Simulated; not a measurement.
## Collinear magnetic orders of BaCuP2O7

Aim: find out whether BaCuP2O7 carries moments, and which collinear order costs least.

Method: PBEsol with U = 6 eV on Cu d; plane-wave spin-polarised DFT, collinear, default PAW files, self-consistent single point.

### Step 1. Starting point

The cell holds 22 atoms: 2 Ba, 2 Cu, 4 P and 14 O. Cell: a = 5.231 Å, b = 7.353 Å, c = 7.578 Å, α = 103.0°, β = 90.8°, γ = 95.6°.

### Step 2. Start 1: ferro ++

A self-consistent run from these starting moments shows which magnetic state they lead to.

All moments start parallel, the simplest order.

Contents of input.yaml:

```yaml
crystal:
  lattice:
    - [5.231, 0.0, 0.0]
    - [-0.7149725868, 7.3181570904, 0.0]
    - [-0.1097728327, -1.7235199734, 7.3785847442]
  atoms:
    - { symbol: Ba, position: [0.7977, 0.2241, 0.0736] }
    - { symbol: Ba, position: [0.2023, 0.7759, 0.9264] }
    - { symbol: Cu, position: [0.1848, 0.6418, 0.401], spin: 1.0 }
    - { symbol: Cu, position: [0.8152, 0.3582, 0.599], spin: 1.0 }
    - { symbol: P, position: [0.2883, 0.187, 0.4029] }
    - { symbol: P, position: [0.7117, 0.813, 0.5971] }
    - { symbol: P, position: [0.3046, 0.2673, 0.7849] }
    - { symbol: P, position: [0.6954, 0.7327, 0.2151] }
    - { symbol: O, position: [0.5606, 0.2823, 0.4009] }
    - { symbol: O, position: [0.4394, 0.7177, 0.5991] }
    - { symbol: O, position: [0.0877, 0.3276, 0.4117] }
    - { symbol: O, position: [0.9123, 0.6724, 0.5883] }
    - { symbol: O, position: [0.2258, 0.0198, 0.2527] }
    - { symbol: O, position: [0.7742, 0.9802, 0.7473] }
    - { symbol: O, position: [0.5633, 0.3847, 0.7901] }
    - { symbol: O, position: [0.4367, 0.6153, 0.2099] }
    - { symbol: O, position: [0.2903, 0.1567, 0.9286] }
    - { symbol: O, position: [0.7097, 0.8433, 0.0714] }
    - { symbol: O, position: [0.2692, 0.1206, 0.5921] }
    - { symbol: O, position: [0.7308, 0.8794, 0.4079] }
    - { symbol: O, position: [0.0814, 0.3892, 0.7956] }
    - { symbol: O, position: [0.9186, 0.6108, 0.2044] }
magnetization:
  spin_polarized: true
kpoints:
  mp_grid: { grid: [6, 4, 4] }
hamiltonian:
  xc: pbesol
  hubbard: { sites: [{ species: Cu, l: d, u_eff: 6.0 }] }
scf:
  occupations: { method: fermi_dirac, width: 0.02 }
checkpoint:
  write: ground.run
  compress: false
  write_wavefunctions: false
  write_every: 100000
```

Run with:

```bash
dft run input.yaml --threads 32 --pin off --max-ram 143360MiB --backend cuda --events-out ev --progress --plain --runs-dir out
```

Numbers of over 12 decimals in the logs are rounded to 6 here.

The program printed:

```text
Ba: projections on atomic orbitals take those of the free atom [Kr 4d10] 5s2 5p6 6s2, of charge +0.00 (hamiltonian.pseudopotentials.projection_atoms); the dataset's partial waves leave at most 9.7e-6 of an orbital's norm unspanned inside its sphere
Cu: projections on atomic orbitals take those of the free atom [Ne] 3s2 3p6 3d10 4s1, of charge +0.00 (hamiltonian.pseudopotentials.projection_atoms); the dataset's partial waves leave at most 2.0e-6 of an orbital's norm unspanned inside its sphere
P: projections on atomic orbitals take those of the free atom [Ne] 3s2 3p3, of charge +0.00 (hamiltonian.pseudopotentials.projection_atoms); the dataset's partial waves leave at most 1.0e-7 of an orbital's norm unspanned inside its sphere
O: projections on atomic orbitals take those of the free atom [He] 2s2 2p4, of charge +0.00 (hamiltonian.pseudopotentials.projection_atoms); the dataset's partial waves leave at most 1.9e-8 of an orbital's norm unspanned inside its sphere
Engine: dft, aarch64-unknown-linux-gnu
Pseudopotentials: kind: paw
Pseudopotential: Ba, paw, valence charge 10, recommended cutoff 420 eV (normal), Ba.paw
Pseudopotential: Cu, paw, valence charge 19, recommended cutoff 420 eV (normal), Cu.paw
Pseudopotential: P, paw, valence charge 5, recommended cutoff 420 eV (normal), P.paw
Pseudopotential: O, paw, valence charge 6, recommended cutoff 420 eV (normal), O.paw
Functional definition: PBEsol
  exchange = pbesol_x
  correlation = pbesol_c
concurrent solve slots: 26 of 32 are kept, ahead of what memory takes: no pass of the eigensolver takes more rounds on 26
[...]
Crystal: 22 atoms, lattice volume = 282.462 Å³
Basis set: ecut = 420 eV, 5541 PW (Γ)
Bands: 104, of which v1, the nominal top of the filled ones, is band 81 counted from 1 (80 counted from 0)
Symmetry: 2 space group operations
Space group: P-1 (ITA 2), of the structure as read, at distance tolerance 6.6e-5 Å
Magnetic group: BNS 2.4 (UNI 4), of the structure as read, at distance tolerance 6.6e-5 Å
k-points: 52 of 96
Non-local potential: Ba, projectors of the file, l = 0: 3, l = 1: 2, l = 2: 2, l = 3: 2
Non-local potential: Cu, projectors of the file, l = 0: 3, l = 1: 2, l = 2: 3, l = 3: 1
Non-local potential: P, projectors of the file, l = 0: 2, l = 1: 2, l = 2: 2
Non-local potential: O, projectors of the file, l = 0: 2, l = 1: 2, l = 2: 1
PAW form: soft (Blöchl's): semilocal exchange-correlation on the pseudo side does not see the compensation charge
PAW frozen core: Ba, regenerated for the run's functional, and the local potential with it (the file was generated under x = pbe(κ = 0.804, μ = 0.219515), c = pbe(β = 0.066725))
PAW frozen core: Cu, regenerated for the run's functional, and the local potential with it (the file was generated under x = pbe(κ = 0.804, μ = 0.219515), c = pbe(β = 0.066725))
PAW frozen core: P, regenerated for the run's functional, and the local potential with it (the file was generated under x = pbe(κ = 0.804, μ = 0.219515), c = pbe(β = 0.066725))
PAW frozen core: O, regenerated for the run's functional, and the local potential with it (the file was generated under x = pbe(κ = 0.804, μ = 0.219515), c = pbe(β = 0.066725))
PAW one-centre angular grid: Ba, 194 points (default); XC on 64 Gauss nodes
PAW one-centre angular grid: Cu, 590 points (default); XC on 64 Gauss nodes
PAW one-centre angular grid: P, 110 points (default); XC on 64 Gauss nodes
[...]
Initial density: superposition of atomic densities (chi_scale 0.1, normalization cell, long waves kept (reshape's long-wave potential 0.21 eV rms))
Starting moments: Σ|m| = 2 μB on 2 of 22 sites
Initial wavefunctions: pseudopotential atomic-orbital guess
[...]
Functional: x = pbesol(κ = 0.804, μ = 0.123457), c = pbesol(β = 0.046)
SCF iter   1: F=—  HF=-35737.219164 eV  |F-HF|=—  |Δ(HF+E_count)|=         —  Δρ=9.35e-2 (↑4.36e-2 ↓9.35e-2)  dr2=6.32e1  dr2_m=4.24e0  M=0.107 μB ∫|m|=0.186 μB  β_m=0.30  ethr=3.10e-3  ⟨swp⟩=11.2  Hψ=65584  notcnv=0  defer=1013
preconditioner: auto → Kerker (q_TF=auto, 2.487 Å⁻¹)  [metal: Δε(μ)=0.006 eV  Ē_g=13.339 eV  σ=0.020 eV  W_gap=0.08  n_scr=66 (ndim 8)  ℏωp=26.3 eV  f_vac=0.000  D(μ)=14.01/eV (n_scr^D=134)]
spin=Collinear: Kerker preconditioning applied to the charge; magnetization (m = ρ↑ − ρ↓) channel mixes plain (no charge-response kernel on spin).
SCF iter   2: F=—  HF=-35731.273271 eV  |F-HF|=—  |Δ(HF+E_count)|=    5.95e0  Δρ=3.41e-2 (↑3.41e-2 ↓3.40e-2)  dr2=1.73e1  dr2_m=5.90e-1  M=1.276 μB ∫|m|=1.326 μB  β_m=0.30  ethr=3.10e-3  ⟨swp⟩=3.0  Hψ=22254  notcnv=0  defer=1596
[...]
SCF iter  13: F=—  HF=-35727.034231 eV  |F-HF|=—  |Δ(HF+E_count)|=   9.95e-3  Δρ=1.65e-3 (↑1.01e-3 ↓1.65e-3)  dr2=2.22e-2  dr2_m=3.07e-4  M=2.000 μB ∫|m|=2.149 μB  β_m=0.30  ethr=1.52e-5  ⟨swp⟩=2.0  Hψ=9581  notcnv=0  defer=1782
Mixer restart at iter 13: flushing history
spin-set hold released at iteration 13 (site moments contracting): the magnetisation degrees of freedom join the quasi-Newton model from the next iteration; the mixer history was flushed
SCF iter  14: F=—  HF=-35727.041104 eV  |F-HF|=—  |Δ(HF+E_count)|=   6.87e-3  Δρ=1.23e-3 (↑5.44e-4 ↓1.23e-3)  dr2=1.30e-2  dr2_m=4.07e-4  M=2.000 μB ∫|m|=2.149 μB  β_m=0.65  ethr=1.37e-5  ⟨swp⟩=2.0  Hψ=11924  notcnv=0  defer=1782
[...]
SCF iter  26: F=-35727.047929 eV  HF=-35727.047929 eV  |F-HF|=5.15e-9  |Δ(HF+E_count)|=   1.51e-8  Δρ=9.59e-7 (↑5.61e-7 ↓9.59e-7)  dr2=1.09e-8  dr2_m=4.46e-10  M=2.000 μB ∫|m|=2.144 μB  β_m=1.00  ethr=2.72e-11  ⟨swp⟩=1.0  Hψ=25087  notcnv=0
Mixer restart at iter 26: flushing history
SCF iter  27: F=-35727.047929 eV  HF=-35727.047929 eV  |F-HF|=2.33e-8  |Δ(HF+E_count)|=   7.10e-9  Δρ=1.17e-6 (↑1.08e-6 ↓1.17e-6)  dr2=2.55e-8  dr2_m=2.38e-10  M=2.000 μB ∫|m|=2.144 μB  ethr=6.74e-12  ⟨swp⟩=1.6  Hψ=30430  notcnv=0
SCF 1 converged in 27 iterations: F = -35727.047929 eV  dr2 = 2.55e-8
  greatest PAW one-centre occupation: 1.000 electrons in one spin orbital (limit 2), on the Cu atom at site 3 (counted from 0), in its partial waves of l = 0
SCF converged after 27 iterations
an eigenvalue changed by more than its tolerance at an iteration that met the thresholds in force, so the SCF went on 2 times, its first undamped step at iteration 26: the last check found none over its tolerance
Magnetization: 2.0000 μB (82.0000 up, 80.0000 down)
Absolute magnetization: 2.1125 μB (∫|ρ↑−ρ↓|, with the PAW one-centre terms)
Spin contamination: 0.0015 ħ² per cell (⟨S²⟩ above its minimum at these occupations)
Per-site moments (μB) at R_I (Å): [(0.000346421, 1.114426), (0.000346421, 1.114426), (0.709624, 0.799803), (0.709624, 0.799803), (0.0015783, 0.611194), (0.0015783, 0.611194), (0.00196749, 0.617614), (0.00196749, 0.617614), (0.051341, 0.629854), (0.051341, 0.629854), (0.045527, 0.633204), (0.045527, 0.633204), (0.010785, 0.611194), (0.010785, 0.611194), (0.051168, 0.630197), (0.051168 [...]
Free energy (F): -35727.047929 eV
Harris-Foulkes:  -35727.047929 eV  (|F-HF|=2.33e-8)
Internal energy: -35727.047929 eV  (E = F + TS)
E sigma→0 (E₀):  -35727.047929 eV
Fermi energy:    6.868626 eV
--- Per-component energies (eV) ---
  E_band       = -1390.816070
  E_kinetic    = 3727.253435
  E_local      = -19691.694769  (includes V_loc(G=0)·N_el)
  E_nonlocal   = 1700.411535
  E_hartree    = 8246.219576
  E_xc         = -1786.576653
  E_vxc        = -2067.208882  (∫ρ·V_xc dr)
  E_hubbard    = 1.549138  (on-site DFT+U / exact-exchange correction)
  E_vhub       = -52.561447  (the Hubbard potential's part of the band-sum identity)
  E_paw        = -17883.942284  (= ΣΔE_a)
  E_vpaw       = -1499.482436  (= ΣTr[D̂ρ^β])
  E_aug_tail   = 0.035506  (compensation charges beyond the density's cutoff)
  E_ewald      = -10041.697098
  E_core_change = 1.393686  (= ΣΔE_core)
  E_smearing   = -0.000000  (= −TS)
  E_closure    = 0.000000  (closes the sum)
  Σ components = -35727.047929   (vs F -35727.047929, Δ=0.00e0)
Occupation matrices written to <dir>
```

Wall time 5.7 s (1 × NVIDIA GB200 with 32 threads of Arm Neoverse V2, shared host); peak memory 1.6 GiB.

Reading the cycles: dr2 is the Hartree energy of the density residual (eV), the measure of convergence; HF is the Harris–Foulkes estimate of the energy, which meets the free energy F at convergence.

Site moment by atom:

| atom | site moment (μB) |
| --- | --- |
| Ba1 | 0.000 |
| Ba2 | 0.000 |
| Cu3 | 0.710 |
| Cu4 | 0.710 |
| P5 | 0.002 |
| P6 | 0.002 |
| P7 | 0.002 |
| P8 | 0.002 |
| O9 | 0.051 |
| O10 | 0.051 |
| O11 | 0.046 |
| O12 | 0.046 |
| O13 | 0.011 |
| O14 | 0.011 |
| O15 | 0.051 |
| O16 | 0.051 |
| O17 | 0.008 |
| O18 | 0.008 |
| O19 | -0.001 |
| O20 | -0.001 |
| O21 | 0.044 |
| O22 | 0.044 |

The run ends ferromagnetic, with moments up to 0.710 μB.

### Step 3. Start 2: antiferro +−

Opposed moments come next; the k mesh has the same density, so that energies compare.

The shells start from the occupation matrices of the lowest run so far, in the hope that the orders share one orbital state.

Changes to input.yaml since step 2:

```diff
@@ -9,3 +9,3 @@
     - { symbol: Cu, position: [0.1848, 0.6418, 0.401], spin: 1.0 }
-    - { symbol: Cu, position: [0.8152, 0.3582, 0.599], spin: 1.0 }
+    - { symbol: Cu, position: [0.8152, 0.3582, 0.599], spin: -1.0 }
     - { symbol: P, position: [0.2883, 0.187, 0.4029] }
@@ -34,5 +34,38 @@
   xc: pbesol
-  hubbard: { sites: [{ species: Cu, l: d, u_eff: 6.0 }] }
+  hubbard:
+    occupation_matrices:
+      a2_more:
+        matrix:
+          - [0.9943, 0.0006, -0.0001, -0.0033, -0.0005]
+          - [0.0006, 0.9923, -0.0003, 0.0002, 0.0]
+          - [-0.0001, -0.0003, 0.9976, -0.0003, 0.0001]
+          - [-0.0033, 0.0002, -0.0003, 0.9932, -0.0007]
+          - [-0.0005, 0.0, 0.0001, -0.0007, 0.9979]
+      a2_less:
+        matrix:
+          - [0.9928, 0.0312, 0.0017, -0.0034, 0.0002]
+          - [0.0312, 0.3226, -0.0403, -0.0092, -0.0172]
+          - [0.0017, -0.0403, 0.9955, -0.0009, -0.0011]
+          - [-0.0034, -0.0092, -0.0009, 0.9927, -0.001]
+          - [0.0002, -0.0172, -0.0011, -0.001, 0.9974]
+      a3_more:
+        matrix:
+          - [0.9943, 0.0006, -0.0001, -0.0033, -0.0005]
+          - [0.0006, 0.9923, -0.0003, 0.0002, 0.0]
+          - [-0.0001, -0.0003, 0.9976, -0.0003, 0.0001]
+          - [-0.0033, 0.0002, -0.0003, 0.9932, -0.0007]
+          - [-0.0005, 0.0, 0.0001, -0.0007, 0.9979]
+      a3_less:
+        matrix:
+          - [0.9928, 0.0312, 0.0017, -0.0034, 0.0002]
+          - [0.0312, 0.3226, -0.0403, -0.0092, -0.0172]
+          - [0.0017, -0.0403, 0.9955, -0.0009, -0.0011]
+          - [-0.0034, -0.0092, -0.0009, 0.9927, -0.001]
+          - [0.0002, -0.0172, -0.0011, -0.001, 0.9974]
+    sites:
+      - { site: 2, l: d, u_eff: 6.0, starting_ns: [{ spin: up, occupation_matrix: a2_more }, { spin: down, occupation_matrix: a2_less }] }
+      - { site: 3, l: d, u_eff: 6.0, starting_ns: [{ spin: up, occupation_matrix: a3_less }, { spin: down, occupation_matrix: a3_more }] }
 scf:
   occupations: { method: fermi_dirac, width: 0.02 }
+  lower_state_search: "off"
 checkpoint:
```

The program printed:

```text
[...]
Crystal: 22 atoms, lattice volume = 282.462 Å³
Basis set: ecut = 420 eV, 5541 PW (Γ)
Bands: 104, of which v1, the nominal top of the filled ones, is band 81 counted from 1 (80 counted from 0)
Symmetry: 1 space group operations
[...]
k-points: 52 of 96 (time reversal used)
[...]
Starting moments: Σ|m| = 2 μB on 2 of 22 sites
Starting magnetic order: antiferromagnet; an inversion exchanges its spin sublattices: spin-degenerate at every k-point
[...]
SCF iter   1: F=—  HF=-35735.815426 eV  |F-HF|=—  |Δ(HF+E_count)|=         —  Δρ=4.38e-2 (↑4.38e-2 ↓4.38e-2)  dr2=2.93e1  dr2_m=7.05e-1  M=-0.000 μB ∫|m|=2.026 μB  β_m=0.30  ethr=3.10e-3  ⟨swp⟩=10.6  Hψ=64049  notcnv=0  defer=1301
[...]
spin=Collinear: Resta preconditioning applied to the charge; magnetization (m = ρ↑ − ρ↓) channel mixes plain (no charge-response kernel on spin).
SCF iter   2: F=—  HF=-35731.079101 eV  |F-HF|=—  |Δ(HF+E_count)|=    4.74e0  Δρ=2.79e-2 (↑2.79e-2 ↓2.79e-2)  dr2=1.38e1  dr2_m=2.32e-1  M=0.000 μB ∫|m|=2.075 μB  β_m=0.30  ethr=3.10e-3  ⟨swp⟩=3.5  Hψ=19054  notcnv=0  defer=1664
[...]
SCF iter   9: F=—  HF=-35727.044736 eV  |F-HF|=—  |Δ(HF+E_count)|=   2.52e-3  Δρ=2.22e-4 (↑2.22e-4 ↓2.22e-4)  dr2=2.29e-4  dr2_m=4.90e-5  M=0.000 μB ∫|m|=2.143 μB  β_m=0.30  ethr=1.04e-6  ⟨swp⟩=2.0  Hψ=17293  notcnv=0  defer=1842
[...]
SCF iter  17: F=-35727.047989 eV  HF=-35727.047989 eV  |F-HF|=6.43e-9  |Δ(HF+E_count)|=   1.44e-8  Δρ=2.26e-6 (↑1.88e-6 ↓2.26e-6)  dr2=2.96e-8  dr2_m=1.65e-9  M=0.000 μB ∫|m|=2.143 μB  ethr=6.17e-11  ⟨swp⟩=27.9  Hψ=84212  notcnv=0
SCF 1 converged in 17 iterations: F = -35727.047989 eV  dr2 = 2.96e-8
[...]
SCF converged after 17 iterations
Magnetization: 0.0000 μB (81.0000 up, 81.0000 down)
Absolute magnetization: 2.1112 μB (∫|ρ↑−ρ↓|, with the PAW one-centre terms)
[...]
Per-site moments (μB) at R_I (Å): [(7.59832804825824e-5, 1.114426), (-7.601573845093093e-5, 1.114426), (0.709308, 0.799803), (-0.709303, 0.799803), (-0.00165747, 0.611194), (0.00165743, 0.611194), (-0.00196316, 0.617614), (0.00196313, 0.617614), (-0.051372, 0.629854), (0.051371, 0.629854), (-0.046510, 0.633204), (0.046510, 0.633204), (-0.010711, 0.611194), (0.010711, 0.611194), (-0.050215, 0.630197), (0.050 [...]
Free energy (F): -35727.047989 eV
[...]
Internal energy: -35727.047989 eV  (E = F + TS)
E sigma→0 (E₀):  -35727.047989 eV
Fermi energy:    6.871689 eV
[...]
--- Specified on-site occupations, and those of the state reported ---
  electrons in the specified blocks: 18.5526 specified, 18.5533 found
  site 3 (l=d) ↑: largest change of an orbital's occupation 0.0005; electrons 4.3010 specified, 4.3016 found; spectral distance 0.0004
  site 2 (l=d) ↓: largest change of an orbital's occupation 0.0005; electrons 4.3010 specified, 4.3016 found; spectral distance 0.0004
[...]
Occupation matrices written to <dir>
```

It took 4.9 s on 1 × NVIDIA GB200 with 32 threads; peak memory 1.6 GiB.

(Continued in part 2 of 2.)

[Logs and program files are shortened in this print: banners, set-up blocks, solver, clock and traceback lines can be left out without a mark of their own.]

[Logs are printed without paths, hosts, clocks, repeated set-up lines and the standing remarks that a program may print on its own settings, such as how far it seeks lower states.]

[Hosts, paths, dates, database ids (printed as entryN), source tags and the programs' standing remarks are cut or masked in the printed files.]

[Where a cell is said to come from a database of computed structures, the database is the Materials Project.]
